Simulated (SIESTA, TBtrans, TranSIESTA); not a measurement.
# Green-function transport: point contact of two Rh(111) tips, apexes (Rh and Rh) 2.71 Å apart as built, 3 x 3 cell (relaxed at zero bias, lead layers held), part 2 of 2

The experiment to be met: low-temperature conductance histograms of Rh, Pd, Ir and Pt show a single peak, centred between 1.5 and 2.5 G0, taken as a one-atom contact (Quantum properties of atomic-sized conductors (review, 2002), arXiv cond-mat/0208239). Aim: how much does the transmission of point contact of two Rh(111) tips, apexes (Rh and Rh) 2.71 Å apart as built, 3 x 3 cell (relaxed at zero bias, lead layers held) hang on the level of theory, and what does each level cost? The current runs along the third cell vector; the first and last atoms are layers of the leads.

SIESTA 5.4.2, TBtrans 5.4.2 and TranSIESTA 5.4.2; PBE, numerical atomic orbitals (SZP), PseudoDojo norm-conserving files converted to PSML; other levels are named step by step (the session's first sound run).

So far, transmission at the Fermi level: step 5 (transmission at zero bias, case PBE, SZP, periodic) 1.80; step 7 (case basis SZ) 1.71. Also open channels of the lead: step 5 14.6.

### 8. Self-consistent junction, 0 V, case basis DZP

This step: PBE, numerical atomic orbitals (DZP), PseudoDojo norm-conserving files converted to PSML; periodic run of the junction (SIESTA 5.4.2).

Changed here: basis DZP. A smaller basis is cheaper as a rule and a larger one more complete; the conductance shows what that is worth. The electrode was run again at this level first.

Input file DEV.fdf:

```
SystemLabel DEV
NumberOfAtoms 71
NumberOfSpecies 1
%block ChemicalSpeciesLabel
  1 45 Rh
%endblock ChemicalSpeciesLabel
LatticeConstant 1.0 Ang
%block LatticeVectors
  8.124657 0.000000 0.000000
  4.062328 7.036159 0.000000
  0.000000 0.000000 24.601390
%endblock LatticeVectors
AtomicCoordinatesFormat Ang
%block AtomicCoordinatesAndAtomicSpecies
  0.000000 0.000000 1.105626 1
  1.354109 2.345386 1.105626 1
  2.708219 4.690773 1.105626 1
  2.708219 0.000000 1.105626 1
  4.062328 2.345386 1.105626 1
  5.416438 4.690773 1.105626 1
  5.416438 0.000000 1.105626 1
  6.770547 2.345386 1.105626 1
  8.124657 4.690773 1.105626 1
  1.354109 0.781795 3.316877 1
  2.708219 3.127182 3.316877 1
  4.062328 5.472568 3.316877 1
  4.062328 0.781795 3.316877 1
  5.416438 3.127182 3.316877 1
  6.770547 5.472568 3.316877 1
  6.770547 0.781795 3.316877 1
  8.124657 3.127182 3.316877 1
  9.478766 5.472568 3.316877 1
  2.708219 1.563591 5.528129 1
  4.062328 3.908977 5.528129 1
  5.416438 6.254364 5.528129 1
  5.416438 1.563591 5.528129 1
  6.770547 3.908977 5.528129 1
  8.124657 6.254364 5.528129 1
  8.124657 1.563591 5.528129 1
  9.478766 3.908977 5.528129 1
  10.832876 6.254364 5.528129 1
  5.413111 4.621130 7.675676 1
  4.117959 2.377505 7.674511 1
  6.708571 2.377327 7.675676 1
  5.416262 3.127081 9.788318 1
  5.416031 3.126947 12.604650 1
  5.415208 4.625117 14.720507 1
  4.118498 2.377816 14.719680 1
  6.713074 2.377149 14.720506 1
  2.708219 1.563591 16.862010 1
  4.062328 3.908977 16.862010 1
  5.416438 6.254364 16.862010 1
  5.416438 1.563591 16.862010 1
  6.770547 3.908977 16.862010 1
  8.124657 6.254364 16.862010 1
  8.124657 1.563591 16.862010 1
  9.478766 3.908977 16.862010 1
  10.832876 6.254364 16.862010 1
  0.000000 0.000000 19.073261 1
  1.354109 2.345386 19.073261 1
  2.708219 4.690773 19.073261 1
  2.708219 0.000000 19.073261 1
  4.062328 2.345386 19.073261 1
  5.416438 4.690773 19.073261 1
  5.416438 0.000000 19.073261 1
  6.770547 2.345386 19.073261 1
  8.124657 4.690773 19.073261 1
  1.354109 0.781795 21.284513 1
  2.708219 3.127182 21.284513 1
  4.062328 5.472568 21.284513 1
  4.062328 0.781795 21.284513 1
  5.416438 3.127182 21.284513 1
  6.770547 5.472568 21.284513 1
  6.770547 0.781795 21.284513 1
  8.124657 3.127182 21.284513 1
  9.478766 5.472568 21.284513 1
  2.708219 1.563591 23.495764 1
  4.062328 3.908977 23.495764 1
  5.416438 6.254364 23.495764 1
  5.416438 1.563591 23.495764 1
  6.770547 3.908977 23.495764 1
  8.124657 6.254364 23.495764 1
  8.124657 1.563591 23.495764 1
  9.478766 3.908977 23.495764 1
  10.832876 6.254364 23.495764 1
%endblock AtomicCoordinatesAndAtomicSpecies
XC.Functional GGA
XC.Authors PBE
PAO.BasisSize DZP
PAO.EnergyShift 0.01 Ry
PAO.SplitNorm 0.15
Mesh.Cutoff 300 Ry
ElectronicTemperature 300 K
Spin non-polarized
MaxSCFIterations 200
SCF.MustConverge true
SCF.DM.Tolerance 0.0001
SCF.H.Tolerance 0.001 eV
SCF.Mixer.Method Pulay
SCF.Mixer.Weight 0.05
SCF.Mixer.History 10
WriteMullikenPop 1
%block kgrid.MonkhorstPack
  4 0 0 0.0
  0 4 0 0.0
  0 0 2 0.0
%endblock kgrid.MonkhorstPack
%block TS.Elecs
  Left
  Right
%endblock TS.Elecs
%block TS.Elec.Left
  HS ELEC.TSHS
  chemical-potential Left
  semi-inf-direction -A3
  electrode-position 1
  bulk false
  Eta 0.0001 eV
  Out-of-core true
  tbt.Out-of-core false
%endblock TS.Elec.Left
%block TS.Elec.Right
  HS ELEC.TSHS
  chemical-potential Right
  semi-inf-direction +A3
  electrode-position end -1
  bulk false
  Eta 0.0001 eV
  Out-of-core true
  tbt.Out-of-core false
%endblock TS.Elec.Right
%block TS.ChemPots
  Left
  Right
%endblock TS.ChemPots
%block TS.ChemPot.Left
  mu V/2
  contour.eq
    begin
      C-Left
      T-Left
    end
%endblock TS.ChemPot.Left
%block TS.Contour.C-Left
  part circle
  from -100.0 eV + V/2 to -10 kT + V/2
  points 40
  method g-legendre
%endblock TS.Contour.C-Left
%block TS.Contour.T-Left
  part tail
  from prev to inf
  points 10
  method g-fermi
%endblock TS.Contour.T-Left
%block TS.ChemPot.Right
  mu -V/2
  contour.eq
    begin
      C-Right
      T-Right
    end
%endblock TS.ChemPot.Right
%block TS.Contour.C-Right
  part circle
  from -100.0 eV - V/2 to -10 kT - V/2
  points 40
  method g-legendre
%endblock TS.Contour.C-Right
%block TS.Contour.T-Right
  part tail
  from prev to inf
  points 10
  method g-fermi
%endblock TS.Contour.T-Right
TS.Elecs.Neglect.Principal true
TS.Contours.Eq.Pole 2.5 eV
%block TS.Contours.nEq
  neq
%endblock TS.Contours.nEq
%block TS.Contour.nEq.neq
  part line
  from -|V|/2 - 5 kT to |V|/2 + 5 kT
  delta 0.02 eV
  method mid-rule
%endblock TS.Contour.nEq.neq
SaveElectrostaticPotential true
DM.UseSaveDM true
SolutionMethod diagon
TS.HS.Save true
```

Command:

```sh
OMP_NUM_THREADS=1 mpirun -n 8 siesta DEV.fdf > dzp.scf0.out
```

Run time: 49 min. Hardware: 8 MPI ranks of Arm Neoverse N1, shared host; peak memory 2.5 GiB.

The largest force on an atom between the electrode layers is 0.56 eV/Å; atoms there that the relaxation held count too.

### 9. Transmission at zero bias, case basis DZP

This step: PBE, numerical atomic orbitals (DZP), PseudoDojo norm-conserving files converted to PSML; Hamiltonian of the periodic cell between leads' self-energies (TBtrans 5.4.2).

Input file TBT.fdf:

```
TS.Voltage 0 eV
TBT.HS DEV.TSHS
%block TBT.k
  4 0 0 0.0
  0 4 0 0.0
  0 0 1 0.0
%endblock TBT.k
%block TBT.Contour.line
  from -1.02 eV to 1.02 eV
  delta 0.04 eV
  method mid-rule
%endblock TBT.Contour.line
TBT.T.Bulk true
TBT.DOS.Gf true
TBT.T.Eig 5
TBT.Elecs.Eta 0.0001 eV
%include DEV.fdf
```

Command:

```sh
OMP_NUM_THREADS=1 mpirun -n 8 tbtrans TBT.fdf > dzp.tbt0.out
```

The job ended after 25 min (8 MPI ranks; peak memory 1.4 GiB).

One spin. The transmission by energy, zero at the Fermi level:

```tsv
energy (eV)	transmission
-1.000	1.09
-0.960	1.03
-0.880	0.954
-0.840	0.954
-0.800	0.991
-0.720	1.18
-0.680	1.30
-0.640	1.44
-0.560	2.02
-0.520	2.56
-0.440	2.93
-0.400	2.90
-0.360	2.70
-0.280	2.61
-0.240	2.24
-0.200	1.98
-0.120	1.82
-0.080	1.80
-0.040	1.72
0.000	1.73
0.040	1.89
0.080	2.25
0.120	2.34
0.200	2.37
0.240	2.69
0.280	2.44
0.360	2.39
0.400	2.15
0.440	2.06
0.520	2.42
0.560	1.67
0.640	1.24
0.680	1.16
0.720	1.11
0.800	1.06
0.840	1.04
0.880	1.01
0.960	0.990
1.000	0.986
```

The conductance is 1.82 G0, 3.8 % under that of the case PBE, SZP, periodic. The largest eigenchannels at the Fermi level pass 0.89, 0.51, 0.30 and 0.026 (means over the transverse mesh).

### 10. Self-consistent junction, 0 V, case functional LDA

This step: LDA, numerical atomic orbitals (SZP), PseudoDojo norm-conserving files converted to PSML; periodic run of the junction (SIESTA 5.4.2).

Changed here: functional LDA. The functional moves the levels of the channel against the Fermi level. The electrode was run again at this level first.

Changes to DEV.fdf since step 8:

```diff
@@ -86,5 +86,5 @@
 %endblock AtomicCoordinatesAndAtomicSpecies
-XC.Functional GGA
-XC.Authors PBE
-PAO.BasisSize DZP
+XC.Functional LDA
+XC.Authors PW92
+PAO.BasisSize SZP
 PAO.EnergyShift 0.01 Ry
```

Command:

```sh
OMP_NUM_THREADS=1 mpirun -n 8 siesta DEV.fdf > lda.scf0.out
```

Run time: 18 min. Hardware: 8 MPI ranks; peak memory 2.2 GiB.

The largest force on an atom between the electrode layers is 1.0 eV/Å; atoms there that the relaxation held count too.

### 11. Transmission at zero bias, case functional LDA

This step: LDA, numerical atomic orbitals (SZP), PseudoDojo norm-conserving files converted to PSML; Hamiltonian of the periodic cell between leads' self-energies (TBtrans 5.4.2).

TBT.fdf is that of step 9.

Command:

```sh
OMP_NUM_THREADS=1 mpirun -n 8 tbtrans TBT.fdf > lda.tbt0.out
```

Elapsed: 8.3 min, on 8 MPI ranks; peak memory 0.84 GiB.

One spin. Table of transmission by energy, zero at the Fermi level:

```tsv
energy (eV)	transmission
-1.000	1.08
-0.920	0.942
-0.880	0.944
-0.800	0.981
-0.720	1.14
-0.640	1.39
-0.600	1.56
-0.520	2.31
-0.440	2.88
-0.360	2.70
-0.320	2.79
-0.280	2.87
-0.240	2.69
-0.160	2.08
-0.120	1.91
-0.040	1.74
0.000	1.78
0.040	1.95
0.120	2.36
0.160	2.35
0.240	2.68
0.320	2.37
0.360	2.33
0.440	2.03
0.480	2.38
0.520	2.32
0.600	1.33
0.640	1.23
0.720	1.09
0.800	1.03
0.880	1.02
0.920	1.00
1.000	1.00
```

The conductance is 1.87 G0, 1.1 % under that of the case PBE, SZP, periodic. The largest eigenchannels at the Fermi level pass 0.92, 0.54, 0.29 and 0.026 (means over the transverse mesh).

### 12. Transmission at zero bias, case transverse k mesh 1×1

This step: PBE, numerical atomic orbitals (SZP), PseudoDojo norm-conserving files converted to PSML; Hamiltonian of the periodic cell between leads' self-energies (TBtrans 5.4.2).

Changed here: transverse k mesh 1×1. Tunnelling and scattering vary across the zone, so the transverse mesh is tested.

Changes to TBT.fdf since step 11:

```diff
@@ -3,4 +3,4 @@
 %block TBT.k
-  4 0 0 0.0
-  0 4 0 0.0
+  1 0 0 0.0
+  0 1 0 0.0
   0 0 1 0.0
```

Command:

```sh
OMP_NUM_THREADS=1 mpirun -n 8 tbtrans TBT.fdf > gamma.tbt0.out
```

It took 52 s on 8 MPI ranks; peak memory 0.85 GiB.

One spin. Table of transmission by energy, zero at the Fermi level:

```tsv
energy (eV)	transmission
-1.000	1.16
-0.920	0.642
-0.880	0.511
-0.800	0.394
-0.720	0.464
-0.640	0.931
-0.600	1.34
-0.520	1.86
-0.440	2.19
-0.360	1.31
-0.320	1.11
-0.240	0.580
-0.160	1.43
-0.120	1.56
-0.040	1.42
0.000	1.67
0.040	1.87
0.120	2.27
0.160	2.51
0.240	2.89
0.320	2.72
0.360	2.49
0.440	1.97
0.520	2.09
0.560	2.70
0.600	2.63
0.640	1.65
0.720	0.909
0.800	0.367
0.880	0.0967
0.920	0.119
1.000	0.270
```

The conductance is 1.70 G0, 10 % under that of the case PBE, SZP, periodic. The largest eigenchannels at the Fermi level pass 0.92, 0.36, 0.35 and 0.022.

### 13. The junction at zero bias

This step: PBE, numerical atomic orbitals (SZP), PseudoDojo norm-conserving files converted to PSML; open system by non-equilibrium Green functions (TranSIESTA 5.4.2).

Changed here: open boundaries. A periodic run needs no contour and no self-energies in its cycle; at zero bias it agrees with the open one where the leads screen well.

Changes to DEV.fdf since step 10:

```diff
@@ -86,4 +86,4 @@
 %endblock AtomicCoordinatesAndAtomicSpecies
-XC.Functional LDA
-XC.Authors PW92
+XC.Functional GGA
+XC.Authors PBE
 PAO.BasisSize SZP
@@ -96,4 +96,6 @@
 SCF.MustConverge true
-SCF.DM.Tolerance 0.0001
-SCF.H.Tolerance 0.001 eV
+SCF.DM.Tolerance 0.002
+SCF.H.Tolerance 0.03 eV
+TS.SCF.DM.Tolerance 0.0001
+TS.SCF.H.Tolerance 2.205e-04 Ry
 SCF.Mixer.Method Pulay
@@ -188,3 +190,5 @@
 DM.UseSaveDM true
-SolutionMethod diagon
-TS.HS.Save true
+SolutionMethod transiesta
+TS.Voltage 0 eV
+TS.SCF.dQ.Converge false
+TS.Contours.nEq.Eta 0.005 eV
```

Command:

```sh
OMP_NUM_THREADS=1 mpirun -n 8 siesta DEV.fdf > open.scf0.out
```

The job ended after 27 min (8 MPI ranks; peak memory 2.5 GiB).

The run finished with changed settings (negf = true); it serves as a test.

The cycle met its tolerances with 0.93 electrons too many, so this case is not a sound solution and its transmission is not used. The charge balance is the check that shows it.

### 14. Transmission at zero bias

This step: PBE, numerical atomic orbitals (SZP), PseudoDojo norm-conserving files converted to PSML; open system by non-equilibrium Green functions (TBtrans 5.4.2).

Changes to TBT.fdf since step 12:

```diff
@@ -1,6 +1,5 @@
 TS.Voltage 0 eV
-TBT.HS DEV.TSHS
 %block TBT.k
-  1 0 0 0.0
-  0 1 0 0.0
+  4 0 0 0.0
+  0 4 0 0.0
   0 0 1 0.0
```

Command:

```sh
OMP_NUM_THREADS=1 mpirun -n 8 tbtrans TBT.fdf > open.tbt0.out
```

Run time: 8.2 min. Hardware: 8 MPI ranks; peak memory 0.85 GiB.

The run finished with changed settings (negf = true); it serves as a test.

The cycle met its tolerances with 0.93 electrons too many, so this case is not a sound solution and its transmission is not used. The charge balance is the check that shows it.

Side by side:

```tsv
quantity	this run	sound run	difference
transmission at the Fermi level	1.8510	1.7981	0.0530
conductance (G₀)	1.9383	1.8929	0.0454
```

### 15. The ladder of levels

This step: transmission of one junction over levels of basis, functional and code, with cost (SIESTA post-processed).

The levels are set side by side. They share one geometry, unless a row names other leads, so they differ by the settings that each row names.

Times from shared hosts; unsound rungs are left out. Ladder, by row:

```tsv
level	program	T at E_F, sum over listed spins	conductance (G0)	r.m.s. of T(E) from the first row	core-minutes, all zero-bias steps
PBE, SZP, periodic	TBtrans	1.798	1.893	0	209.1
basis SZ	TBtrans	1.714	1.735	0.3167	108.4
basis DZP	TBtrans	1.73	1.821	0.06615	623.7
functional LDA	TBtrans	1.784	1.872	0.06711	219.7
transverse k mesh 1×1	TBtrans	1.671	1.702	0.71	151
```

1e-10 stands for smaller values and for energies where a level's lead has no channel. The transmission by energy, zero at the Fermi level:

```tsv
energy (eV)	PBE, SZP, periodic	basis SZ	basis DZP	functional LDA	transverse k mesh 1×1
-1.000	1.08	1.56	1.09	1.08	1.16
-0.920	0.937	1.43	0.948	0.942	0.642
-0.840	0.938	1.49	0.954	0.927	0.431
-0.760	1.13	1.59	1.12	1.12	0.399
-0.680	1.27	1.64	1.30	1.25	0.629
-0.600	1.58	1.68	1.62	1.56	1.34
-0.520	2.46	2.47	2.56	2.31	1.86
-0.440	2.94	2.95	2.93	2.88	2.19
-0.360	2.74	2.88	2.70	2.70	1.31
-0.280	2.74	2.65	2.61	2.87	0.995
-0.200	2.18	2.01	1.98	2.37	1.19
-0.120	1.90	1.62	1.82	1.91	1.56
-0.040	1.80	1.59	1.72	1.74	1.42
0.000	1.80	1.71	1.73	1.78	1.67
0.040	1.96	1.92	1.89	1.95	1.87
0.120	2.36	1.72	2.34	2.36	2.27
0.200	2.43	2.74	2.37	2.47	2.76
0.240	2.68	2.70	2.69	2.68	2.89
0.280	2.41	2.55	2.44	2.35	2.88
0.360	2.35	2.54	2.39	2.33	2.49
0.440	2.00	2.44	2.06	2.03	1.97
0.520	2.46	1.49	2.42	2.32	2.09
0.600	1.40	1.16	1.38	1.33	2.63
0.680	1.16	1.10	1.16	1.14	1.18
0.760	1.07	1.06	1.08	1.05	0.710
0.840	1.02	1.03	1.04	1.02	0.104
0.920	0.998	0.999	0.997	1.00	0.119
1.000	0.991	0.982	0.986	1.00	0.270
```

### 16. What came out

```
conductance, PBE, SZP, periodic                                                      : 1.89 G₀
conductance, basis SZ                                                                : 1.73 G₀
conductance, basis DZP                                                               : 1.82 G₀
conductance, functional LDA                                                          : 1.87 G₀
conductance, transverse k mesh 1×1                                                   : 1.70 G₀
largest force component left on a free atom in the relaxation shown, at its settings : 0.0364 eV/Å
```

What this shows: With T(E) at one k-point, a test of sampling and no level, the conductance is 1.70 G0. The conductance is 1.82 G0 by basis DZP and spans 1.73 (basis SZ) to 1.89 G0 (PBE, SZP, periodic) over the 4 levels of the ladder counted here; side tests aren't counted. So the choice hardly matters here. Against the experiment, the case PBE, SZP, periodic gives 1.89 G0, which agrees; 5 of the 5 cases fall between 1.5 and 2.5 G0. A histogram averages over many geometries, of which this is one. Among rungs that give a conductance the cost spans 108 to 624 core-minutes on shared hosts, where costs within about 30 % count as alike and the number of cycles enters too; among the ladder's rungs the cheapest within 10 % of the conductance by PBE, SZP, periodic is basis SZ, a match at the Fermi level that need not hold over the whole curve. The lower face lies in the electrode layer itself, so the junction's own Hamiltonian is kept there and the leads enter by their self-energies alone. In the case transverse k mesh 1×1 T(E) doesn't run one way near the Fermi level; it lies from 1.4 to 2.2 within 0.08 eV. T(E) is not on one transverse mesh throughout (4×4 and 1×1), so differences between cases hold the meshes' errors too. After the relaxation the apexes stand 2.82 Å apart. Of the session's 20 records, 6 are not shown: repeated electrode runs and relaxations, cycles of the same form as earlier ones, some side tests of settings, or summaries that rest on unsound runs.

[Logs are printed without paths, hosts, clocks, repeated set-up lines and the standing remarks that a program may print on its own settings, such as how far it seeks lower states.]

[Hosts, paths, dates, database ids (printed as entryN), source tags and the programs' standing remarks are cut or masked in the printed files.]
